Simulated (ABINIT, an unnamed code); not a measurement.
Two runs on In2O3 (R-3c).

```xyz
10
Lattice="2.7435 1.5840 4.8367 -2.7435 1.5840 4.8367 0.0000 -3.1679 4.8367" Properties=species:S:1:pos:R:3 pbc="T T T"
In    0.0000    0.0000    5.1846
In    0.0000    0.0000    2.0704
In    0.0000    0.0000    9.3254
In    0.0000    0.0000   12.4396
O    -1.1084    1.5840    8.4642
O    -0.8176   -1.7519    8.4642
O     1.9259    0.1679    8.4642
O     1.1084   -1.5840    6.0458
O     0.8176    1.7519    6.0458
O    -1.9259   -0.1679    6.0458
```

The cell and positions come from the Crystallography Open Database and are kept as given unless a step says otherwise. This is not the form that In2O3 usually takes at ambient conditions.

The first (ABINIT, G0W0 on LDA, norm-conserving files, 4×4×4 mesh, 128 bands, screening to 98 eV, Godby-Needs plasmon pole) moved the gap on the mesh from 1.20 eV to 2.67 eV.

Question: What gap does the second give (ABINIT, G0W0 on LDA, norm-conserving files, 4×4×4 mesh, 128 bands, screening to 98 eV, Engel-Farid plasmon pole)?

2.59 eV, that is −0.09 eV from the first. These two treatments agree here; that need not hold for other pole counts or grids.

In the G0W0 run levels were corrected at 2 k points alone, so a gap called «on the mesh» is the least over those, and an edge elsewhere would be missed.

The many-body steps are scalar-relativistic: spin-orbit coupling is not in them.

Wall times in the study that this comes from, which may hold more runs than are used here (ABINIT, LDA, In2O3, 10 atoms, k-mesh 4×4×4, cutoff 42 Ha), all on 4 MPI ranks of Arm Neoverse V1, shared host:

| run | bands | screening cutoff | frequencies | runs | wall time |
| --- | --- | --- | --- | --- | --- |
| SCF | – | – | – | 1 | 2.9 min |
| states at fixed density | 249 | – | – | 1 | 11 min |
| screening | 128 | 3.6 Ha | plasmon pole | 1 | 25 min |
| G0W0 self-energy | 128 | 3.6 Ha | plasmon pole | 2 | 35 to 54 s each |

Each time is that of one step. Some steps read the files of earlier runs, which need not all be listed here.

[Paths, hosts, dates, memory and timing lines, banners, echoed tables and standing remarks are left out of the program output.]

[Logs are printed without paths, hosts, clocks, repeated set-up lines and the standing remarks that a program may print on its own settings, such as how far it seeks lower states.]

[Runs of the session that timed out or met a known fault of the program may be left out.]

[Hosts, paths, dates, database ids (printed as entryN), source tags and the programs' standing remarks are cut or masked in the printed files.]

[G0W0 gaps are taken among the corrected bands and points alone; a level outside them can change the order at an edge.]

[Where the unnamed code stands beside ABINIT at settings called matched, ABINIT's density can come from a denser mesh and the files from another edition; pairs whose starting gaps differed by over 0.03 eV were left out, so agreement reads better than it is.]
